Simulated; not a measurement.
# SnS2 (P-3m1): refractive index against wavelength

The refractive index of SnS2 (P-3m1) along x below the direct gap (1.94 eV on the mesh) is read from one computed spectrum, n = √(Re ε). x, y and z are the Cartesian axes of the input cell.

Cell: a, b, c = 3.639, 3.639, 5.868 Å (primitive vectors), 3 atoms.

Method: PBE, independent particles, k-mesh 9×9×5 with interpolation inside its cells, Gaussian parameter 0.1 eV.

Launch of the response step: `dft run input.yaml --threads 4 --pin off --max-ram 8192MiB --backend cpu --events-out ev --progress --plain --runs-dir out`. The run took 50 s, on 4 threads of Arm Neoverse V1, with other jobs on the host.

| wavelength (nm) | photon energy E (eV) | n |
| --- | --- | --- |
| 3000 | 0.413 | 3.0073 |
| 2000 | 0.620 | 3.0221 |
| 1550 | 0.800 | 3.0405 |
| 1310 | 0.946 | ? |
| 1064 | 1.165 | 3.0971 |

In the single-oscillator model n² − 1 = E₀E_d/(E₀² − E²), so 1/(n² − 1) = E₀/E_d − E²/(E₀E_d) is linear in E².

Working, on the rows shown:

| x = E² (eV²) | y = 1/(n² − 1) |
| --- | --- |
| 0.170801 | 0.124319 |
| 0.384302 | 0.122955 |
| 0.639837 | 0.121291 |
| 1.35784 | 0.116387 |

Means: x̄ = 0.6382, ȳ = 0.12124. Σ(x − x̄)(y − ȳ) = -0.005367, Σ(x − x̄)² = 0.8008. Slope = -0.005367 / 0.8008 = -0.006701; intercept = ȳ − slope · x̄ = 0.12551. Turned back into n, the line misses the rows shown by at most 0.00072.

Q: Fill in the last column of the withheld row.

A: At x = 0.89576 the line gives y = 0.11951, that is 3.0606. The run gave 3.0598, so the interpolation is off by 0.00082, 0.9 % of the range in the table.

Refitted with all rows, the slope is -0.006684 and the intercept 0.12552. These give E₀ = √(intercept/−slope) = 4.33 eV and E_d = E₀/intercept = 34.5 eV; E₀ is 2.2 times the direct gap. The electronic limit at long wavelengths, without lattice vibrations, is n = √(1 + 1/intercept) = 2.995. The cell comes from an older database entry, whose edges can be off by a per cent or so. Excitons are left out and so are local fields; PBE gaps are as a rule too small. Spin-orbit coupling is left out.
